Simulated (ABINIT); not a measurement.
## Cs2AgBiBr6 (Fm-3m): changed settings of a GW run in ABINIT

What do changed inputs do to GW on Cs2AgBiBr6 (Fm-3m)?

Calculated with ABINIT 10.8.3; PBE and many-body steps on it, plane waves.

## Step 1: Set-up

The structure is cubic, space group Fm-3m (No. 225). Conventional cell: a = 11.232 Å, b = 11.232 Å, c = 11.232 Å, α = 90.00°, β = 90.00°, γ = 90.00°. Nearest to Cs lie 12 Br at 3.97 Å. Nearest to Ag lie 6 Br at 2.80 Å. Nearest to Bi lie 6 Br at 2.81 Å. Nearest to Br lie 1 Ag at 2.80 Å and 1 Bi at 2.81 Å and 4 Cs at 3.97 Å. Farther neighbours and most contacts between anions are not listed.

The cell and positions come from the Crystallography Open Database and are kept as given unless a step says otherwise. Spin-orbit coupling is left out unless a step names it.

## Step 2: Screening, 2×2×2 mesh, 265 bands, screening to 108.8 eV

This step: ABINIT 10.8.3; RPA screening on PBE, plane waves, norm-conserving pseudopotentials.

The RPA dielectric matrix is built and inverted for each q.

Contents of run.abi:

```
acell 3*1.0 Angstrom
rprim 
  -0.000000000000 5.616100000000 5.616100000000
  5.616100000000 0.000000000000 5.616100000000
  5.616100000000 5.616100000000 -0.000000000000
ntypat 4
znucl 55 47 83 35
natom 10
typat 1 1 2 3 4 4 4 4 4 4
xred 
  0.250000000000 0.250000000000 0.250000000000
  0.750000000000 0.750000000000 0.750000000000
  0.500000000000 0.500000000000 0.500000000000
  0.000000000000 0.000000000000 0.000000000000
  0.250550000000 0.749450000000 0.250550000000
  0.250550000000 0.749450000000 0.749450000000
  0.749450000000 0.250550000000 0.749450000000
  0.749450000000 0.250550000000 0.250550000000
  0.250550000000 0.250550000000 0.749450000000
  0.749450000000 0.749450000000 0.250550000000
pp_dirpath "pseudos"
pseudos "Cs.upf, Ag.upf, Bi.upf, Br.upf"
ecut 37
ngkpt 2 2 2
nshiftk 1
shiftk 0 0 0
kptopt 1
chksymbreak 0
istwfk *1
occopt 1
irdwfk 1
optdriver 3
nband 265
ecuteps 4
inclvkb 2
awtr 1
symchi 1
indata_prefix "in"
outdata_prefix "out"
tmpdata_prefix "tmp"
```

On the command line:

```bash
> OMP_NUM_THREADS=1 mpirun -n 16 abinit run.abi > log
```

Log:

```text
.Version 10.8.3 of ABINIT. v10.8.2 released Aug 2026.

 Symmetries : space group Fm -3 m (#225); Bravais cF (face-center cubic)
[... echo of the input left out ...]
== DATASET  1 ==================================================================
-   mpi_nproc: 16, omp_nthreads: 1 (-1 if OMP is not activated)

--- !DatasetInfo
iteration_state: {dtset: 1, }
dimensions: {natom: 10, nkpt: 3, mband: 265, nsppol: 1, nspinor: 1, nspden: 1, mpw: 25821, }
cutoff_energies: {ecut:  37.0, pawecutdg:  -1.0, }
electrons: {nelect:   9.40000000E+01, charge:   0.00000000E+00, occopt:   1.00000000E+00, tsmear:   1.00000000E-02, }

 SCREENING: Calculation of the susceptibility and dielectric matrices

 Based on a program developped by R.W. Godby, V. Olevano, G. Onida, and L. Reining.
 Incorporated in ABINIT by V. Olevano, G.-M. Rignanese, and M. Torrent.
.Using double precision arithmetic ; gwpc =  8

[... cell and pseudopotentials left out ...]
--------------------------------------------------------------------------------

 ==== K-mesh for the wavefunctions ====
 Number of points in the irreducible wedge :     3
[... list of points left out ...]
 Together with 48 symmetry operations and time-reversal symmetry
 yields     8 points in the full Brillouin Zone.

 ==== Q-mesh for the screening function ====
 Number of points in the irreducible wedge :     3
[... list of points left out ...]
 Together with 48 symmetry operations and time-reversal symmetry
 yields     8 points in the full Brillouin Zone.

 setmesh: FFT mesh size selected  =    60x   60x   60
          total number of points  =       216000

 vcoul_init : cutoff-mode = AUXILIARY_FUNCTION
 q-points for optical limit:   1
     1)      0.000010    0.000020    0.000030

- screening: taking advantage of time-reversal symmetry
- Maximum band index for partially occupied states nbvw = 47
- Remaining bands to be divided among processors   nbcw = 218
- Number of bands treated by each node ~13

 Number of electrons calculated from density =   94.0000; Expected =   94.0000
 average of density, n =  0.039318
 r_s =    1.8243
 omega_plasma =   19.1273 [eV]

 calculating chi0 at frequencies [eV] :
  1    0.000000E+00    0.000000E+00
  2    0.000000E+00    1.912731E+01

--------------------------------------------------------------------------------
  q-point number  1        q = ( 0.000000, 0.000000, 0.000000) [r.l.u.]
--------------------------------------------------------------------------------
[... chi0 elements left out ...]
 For q-point:  0.000010 0.000020 0.000030
  dielectric constant =   5.6995
  dielectric constant without local fields =   6.6584

  Average fulfillment of the sum rule on Im[epsilon] for q-point    1 :     66.38  [%]
[... wings left out ...]
  q-point number  2        q = ( 0.500000, 0.000000, 0.000000) [r.l.u.]
--------------------------------------------------------------------------------
[... chi0 elements left out ...]
  Average fulfillment of the sum rule on Im[epsilon] for q-point    2 :     72.06  [%]

 [... 1 further q-points ...]
```

The job ended after 5.6 min (16 MPI ranks of Arm Neoverse N1, shared host; peak memory 22 GiB; 90 min of CPU time).

Numbers from this step:

| Item | Value |
| --- | --- |
| ε∞ with local fields, on this mesh, along the program's q direction | 5.699 |
| the same without local fields | 6.658 |
| plasma frequency | 19.13 eV |
| plane waves in the screening matrix | 941 |

Local fields lower ε∞ by 14 %. On a Γ-centred mesh this coarse the value itself is usually too large, while a short band sum pulls it down.

## Step 3: Base

The self-energy is evaluated for the states that the input lists, and the levels follow from it, in one-shot runs by the linearised quasiparticle equation.

This step: G0W0 on PBE, plane waves, norm-conserving pseudopotentials.

run.abi, as its differences from that of step 2:

```diff
@@ -31,8 +31,19 @@
 irdwfk 1
-optdriver 3
+optdriver 4
 nband 265
+gwcalctyp 0
+ecutsigx 37
+symsigma 1
+nkptgw 3
+kptgw 
+  0.5000000000 0.5000000000 0.0000000000
+  0.5000000000 0.0000000000 0.0000000000
+  0.0000000000 0.0000000000 0.0000000000
+bdgw 
+  46 49
+  46 50
+  46 50
 ecuteps 4
-inclvkb 2
-awtr 1
-symchi 1
+irdscr 1
+ppmodel 1
 indata_prefix "in"
```

Log:

```text
.Version 10.8.3 of ABINIT. v10.8.2 released Aug 2026.

 Symmetries : space group Fm -3 m (#225); Bravais cF (face-center cubic)
[... echo of the input left out ...]
== DATASET  1 ==================================================================
-   mpi_nproc: 16, omp_nthreads: 1 (-1 if OMP is not activated)

--- !DatasetInfo
iteration_state: {dtset: 1, }
dimensions: {natom: 10, nkpt: 3, mband: 265, nsppol: 1, nspinor: 1, nspden: 1, mpw: 25821, }
cutoff_energies: {ecut:  37.0, pawecutdg:  -1.0, }
electrons: {nelect:   9.40000000E+01, charge:   0.00000000E+00, occopt:   1.00000000E+00, tsmear:   1.00000000E-02, }

 SIGMA: Calculation of the GW corrections

 Based on a program developped by R.W. Godby, V. Olevano, G. Onida, and L. Reining.
 Incorporated in ABINIT by V. Olevano, G.-M. Rignanese, and M. Torrent.
.Using double precision arithmetic ; gwpc =  8

[... cell and pseudopotentials left out ...]
--------------------------------------------------------------------------------

 ==== K-mesh for the wavefunctions ====
 Number of points in the irreducible wedge :     3
[... list of points left out ...]
 Together with 48 symmetry operations and time-reversal symmetry
 yields     8 points in the full Brillouin Zone.

 ==== Q-mesh for screening function ====
 Number of points in the irreducible wedge :     3
[... list of points left out ...]
 Together with 48 symmetry operations and time-reversal symmetry
 yields     8 points in the full Brillouin Zone.

 vcoul_init : cutoff-mode = AUXILIARY_FUNCTION
 q-points for optical limit:   1
     1)      0.000010    0.000020    0.000030
 setmesh: FFT mesh size selected  =    90x   90x   90
          total number of points  =       729000

 Number of electrons calculated from density =   94.0000; Expected =   94.0000
 average of density, n =  0.039318
 r_s =    1.8243
 omega_plasma =   19.1273 [eV]

 === KS Band Gaps ===
  >>>> For spin  1
   Minimum direct gap =   2.5385 [eV], located at k-point      :   0.5000  0.0000  0.0000
   Fundamental gap    =   1.2678 [eV], Top of valence bands at :   0.5000  0.5000  0.0000
                                       Bottom of conduction at :   0.5000  0.0000  0.0000
 SIGMA fundamental parameters:
 PLASMON POLE MODEL  1
 number of plane-waves for SigmaX                25821
 number of plane-waves for SigmaC and W            941
 number of plane-waves for wavefunctions         25821
 number of bands                                   265
 number of independent spin polarizations            1
 number of spinorial components                      1
 number of k-points in IBZ                           3
 number of q-points in IBZ                           3
 number of symmetry operations                      48
 number of k-points in BZ                            8
 number of q-points in BZ                            8
 number of frequencies for dSigma/dE                 9
 frequency step for dSigma/dE [eV]                0.25
 number of omega for Sigma on real axis              0
 max omega for Sigma on real axis  [eV]           0.00
 zcut for avoiding poles [eV]                     0.10

 EPSILON^-1 parameters (SCR file):
 dimension of the eps^-1 matrix on file            941
 dimension of the eps^-1 matrix used               941
 number of plane-waves for wavefunctions         25821
 number of bands                                   265
 number of q-points in IBZ                           3
 number of frequencies                               2
 number of real frequencies                          1
 number of imag frequencies                          1

 matrix elements of self-energy operator (all in [eV])

 Perturbative Calculation

--- !SelfEnergy_ee
iteration_state: {dtset: 1, }
kpoint     : [   0.500,    0.500,    0.000, ]
spin       : 1
KS_gap     :    2.823
QP_gap     :    3.548
Delta_QP_KS:    0.726
data: !SigmaeeData |
     Band     E0 <VxcDFT>   SigX SigC(E0)      Z dSigC/dE  Sig(E)    E-E0       E
       46   1.657 -18.574 -22.125   3.451   0.781  -0.280 -18.652  -0.078   1.579
       47   2.356 -17.325 -19.980   2.620   0.792  -0.262 -17.353  -0.028   2.328
       48   5.179 -11.650  -8.383  -2.405   0.809  -0.237 -10.953   0.698   5.876
       49   5.179 -11.650  -8.383  -2.405   0.809  -0.237 -10.953   0.698   5.876

--- !SelfEnergy_ee
iteration_state: {dtset: 1, }
kpoint     : [   0.500,    0.000,    0.000, ]
spin       : 1
KS_gap     :    2.538
QP_gap     :    3.589
Delta_QP_KS:    1.051
data: !SigmaeeData |
     Band     E0 <VxcDFT>   SigX SigC(E0)      Z dSigC/dE  Sig(E)    E-E0       E
       46   1.085 -15.711 -19.406   3.233   0.782  -0.280 -16.073  -0.362   0.723
       47   1.085 -15.711 -19.406   3.233   0.782  -0.280 -16.073  -0.362   0.723
[...]
--- !SelfEnergy_ee
iteration_state: {dtset: 1, }
kpoint     : [   0.000,    0.000,    0.000, ]
spin       : 1
KS_gap     :    3.010
QP_gap     :    3.734
Delta_QP_KS:    0.724
data: !SigmaeeData |
     Band     E0 <VxcDFT>   SigX SigC(E0)      Z dSigC/dE  Sig(E)    E-E0       E
[...]
48   4.672 -10.936  -7.719  -2.421   0.815  -0.227 -10.287   0.649   5.321
       49   4.672 -10.936  -7.719  -2.421   0.815  -0.227 -10.287   0.649   5.321
       50   4.672 -10.936  -7.719  -2.421   0.815  -0.227 -10.287   0.649   5.321

 New Fermi energy :        1.220109E-01 Ha ,    3.320085E+00 eV

 === QP Band Gaps ===
  >>>> For spin  1
   Minimum direct gap =   3.5485 [eV], located at k-point      :   0.5000  0.5000  0.0000
   Fundamental gap    =   1.9849 [eV], Top of valence bands at :   0.5000  0.5000  0.0000
                                       Bottom of conduction at :   0.5000  0.0000  0.0000

== END DATASET(S) ==============================================================
================================================================================

 -outvars: echo values of variables after computation  --------
           etotal      0.0000000000E+00
            nband         265
             nkpt           3
          spgroup         225
 [... the other variables as echoed above ...]

 Calculation completed.
```

The job ended after 98 s (16 MPI ranks; peak memory 15 GiB).

This step gave:

```
G0W0 gap on the points computed              : 1.985 eV
starting gap on the mesh                     : 1.268 eV
k of the valence top                         : 0.5, 0.5, 0
k of the conduction bottom                   : 0.5, 0, 0
Z at the valence top                         : 0.792
Z at the conduction bottom                   : 0.815
least direct G0W0 gap on the computed points : 3.548 eV
```

The gap on the mesh goes from 1.27 eV to 1.98 eV, a correction of +0.72 eV.

## Step 4: Fewer bands in the self-energy

run.abi, as its differences from that of step 3:

```diff
@@ -32,3 +32,3 @@
 optdriver 4
-nband 265
+nband 67
 gwcalctyp 0
```

Log:

```text
.Version 10.8.3 of ABINIT. v10.8.2 released Aug 2026.

 Symmetries : space group Fm -3 m (#225); Bravais cF (face-center cubic)
[... echo of the input left out ...]
== DATASET  1 ==================================================================
-   mpi_nproc: 16, omp_nthreads: 1 (-1 if OMP is not activated)

--- !DatasetInfo
iteration_state: {dtset: 1, }
dimensions: {natom: 10, nkpt: 3, mband: 67, nsppol: 1, nspinor: 1, nspden: 1, mpw: 25821, }
cutoff_energies: {ecut:  37.0, pawecutdg:  -1.0, }
electrons: {nelect:   9.40000000E+01, charge:   0.00000000E+00, occopt:   1.00000000E+00, tsmear:   1.00000000E-02, }

 SIGMA: Calculation of the GW corrections

 Based on a program developped by R.W. Godby, V. Olevano, G. Onida, and L. Reining.
 Incorporated in ABINIT by V. Olevano, G.-M. Rignanese, and M. Torrent.
.Using double precision arithmetic ; gwpc =  8

[... cell and pseudopotentials left out ...]
--------------------------------------------------------------------------------

 ==== K-mesh for the wavefunctions ====
 Number of points in the irreducible wedge :     3
[... list of points left out ...]
 Together with 48 symmetry operations and time-reversal symmetry
 yields     8 points in the full Brillouin Zone.

 ==== Q-mesh for screening function ====
 Number of points in the irreducible wedge :     3
[... list of points left out ...]
 Together with 48 symmetry operations and time-reversal symmetry
 yields     8 points in the full Brillouin Zone.

 vcoul_init : cutoff-mode = AUXILIARY_FUNCTION
 q-points for optical limit:   1
     1)      0.000010    0.000020    0.000030
 setmesh: FFT mesh size selected  =    90x   90x   90
          total number of points  =       729000

 Number of electrons calculated from density =   94.0000; Expected =   94.0000
[...]
Perturbative Calculation

--- !SelfEnergy_ee
iteration_state: {dtset: 1, }
kpoint     : [   0.500,    0.500,    0.000, ]
spin       : 1
KS_gap     :    2.823
QP_gap     :    3.846
Delta_QP_KS:    1.023
data: !SigmaeeData |
     Band     E0 <VxcDFT>   SigX SigC(E0)      Z dSigC/dE  Sig(E)    E-E0       E
       46   1.657 -18.574 -22.125   4.414   0.795  -0.257 -17.888   0.687   2.343
       47   2.356 -17.325 -19.980   3.727   0.810  -0.235 -16.457   0.868   3.223
       48   5.179 -11.650  -8.383  -1.004   0.835  -0.197  -9.759   1.891   7.070
[...]
--- !SelfEnergy_ee
iteration_state: {dtset: 1, }
kpoint     : [   0.500,    0.000,    0.000, ]
spin       : 1
KS_gap     :    2.538
QP_gap     :    3.787
Delta_QP_KS:    1.248
data: !SigmaeeData |
     Band     E0 <VxcDFT>   SigX SigC(E0)      Z dSigC/dE  Sig(E)    E-E0       E
[...]
--- !SelfEnergy_ee
iteration_state: {dtset: 1, }
kpoint     : [   0.000,    0.000,    0.000, ]
spin       : 1
KS_gap     :    3.010
QP_gap     :    4.093
Delta_QP_KS:    1.083
data: !SigmaeeData |
     Band     E0 <VxcDFT>   SigX SigC(E0)      Z dSigC/dE  Sig(E)    E-E0       E
[...]
49   4.672 -10.936  -7.719  -1.108   0.840  -0.190  -9.164   1.773   6.445
       50   4.672 -10.936  -7.719  -1.108   0.840  -0.190  -9.164   1.773   6.445

 New Fermi energy :        1.580999E-01 Ha ,    4.302116E+00 eV

 === QP Band Gaps ===
  >>>> For spin  1
   Minimum direct gap =   3.7868 [eV], located at k-point      :   0.5000  0.0000  0.0000
   Fundamental gap    =   2.1573 [eV], Top of valence bands at :   0.5000  0.5000  0.0000
                                       Bottom of conduction at :   0.5000  0.0000  0.0000

== END DATASET(S) ==============================================================
================================================================================

 -outvars: echo values of variables after computation  --------
           etotal      0.0000000000E+00
            nband          67
             nkpt           3
          spgroup         225
 [... the other variables as echoed above ...]

 Calculation completed.
```

It took 45 s on 16 MPI ranks; peak memory 14 GiB.

Numbers from this step:

* G0W0 gap on the points computed: 2.158 eV
* starting gap on the mesh: 1.268 eV
* k of the valence top: 0.5, 0.5, 0
* k of the conduction bottom: 0.5, 0, 0
* Z at the valence top: 0.81
* Z at the conduction bottom: 0.838
* least direct G0W0 gap on the computed points: 3.787 eV

## Step 5: Broadening of the poles

run.abi, as its differences from that of step 4:

```diff
@@ -32,3 +32,3 @@
 optdriver 4
-nband 67
+nband 265
 gwcalctyp 0
@@ -48,2 +48,3 @@
 ppmodel 1
+zcut 0.5 eV
 indata_prefix "in"
```

Log:

```text
.Version 10.8.3 of ABINIT. v10.8.2 released Aug 2026.

 Symmetries : space group Fm -3 m (#225); Bravais cF (face-center cubic)
[... echo of the input left out ...]
== DATASET  1 ==================================================================
-   mpi_nproc: 16, omp_nthreads: 1 (-1 if OMP is not activated)

--- !DatasetInfo
iteration_state: {dtset: 1, }
dimensions: {natom: 10, nkpt: 3, mband: 265, nsppol: 1, nspinor: 1, nspden: 1, mpw: 25821, }
cutoff_energies: {ecut:  37.0, pawecutdg:  -1.0, }
[...]
Minimum direct gap =   3.5488 [eV], located at k-point      :   0.5000  0.5000  0.0000
   Fundamental gap    =   1.9849 [eV], Top of valence bands at :   0.5000  0.5000  0.0000
                                       Bottom of conduction at :   0.5000  0.0000  0.0000

== END DATASET(S) ==============================================================
================================================================================

 -outvars: echo values of variables after computation  --------
           etotal      0.0000000000E+00
            nband         265
             nkpt           3
          spgroup         225
 [... the other variables as echoed above ...]

 Calculation completed.
```

The job ended after 94 s (16 MPI ranks; peak memory 13 GiB).

Numbers from this step:

```yaml
g0w0_gap_on_the_points_computed: 1.985 eV
starting_gap_on_the_mesh: 1.268 eV
k_of_the_valence_top: 0.5, 0.5, 0
k_of_the_conduction_bottom: 0.5, 0, 0
least_direct_g0w0_gap_on_the_computed_points: 3.548 eV
```

Against G0W0 in ABINIT (2×2×2 mesh, 265 bands, screening to 108.8 eV, Godby-Needs plasmon pole), the gap moves by +0.000 eV.

(Continued in part 2 of 2.)

[Paths, hosts, dates, memory and timing lines, banners, echoed tables and standing remarks are left out of the program output.]

[Logs are printed without paths, hosts, clocks, repeated set-up lines and the standing remarks that a program may print on its own settings, such as how far it seeks lower states.]

[Runs of the session that timed out or met a known fault of the program may be left out.]

[Hosts, paths, dates, database ids (printed as entryN), source tags and the programs' standing remarks are cut or masked in the printed files.]

[G0W0 gaps are taken among the corrected bands and points alone; a level outside them can change the order at an edge.]

[Where the unnamed code stands beside ABINIT at settings called matched, ABINIT's density can come from a denser mesh and the files from another edition; pairs whose starting gaps differed by over 0.03 eV were left out, so agreement reads better than it is.]
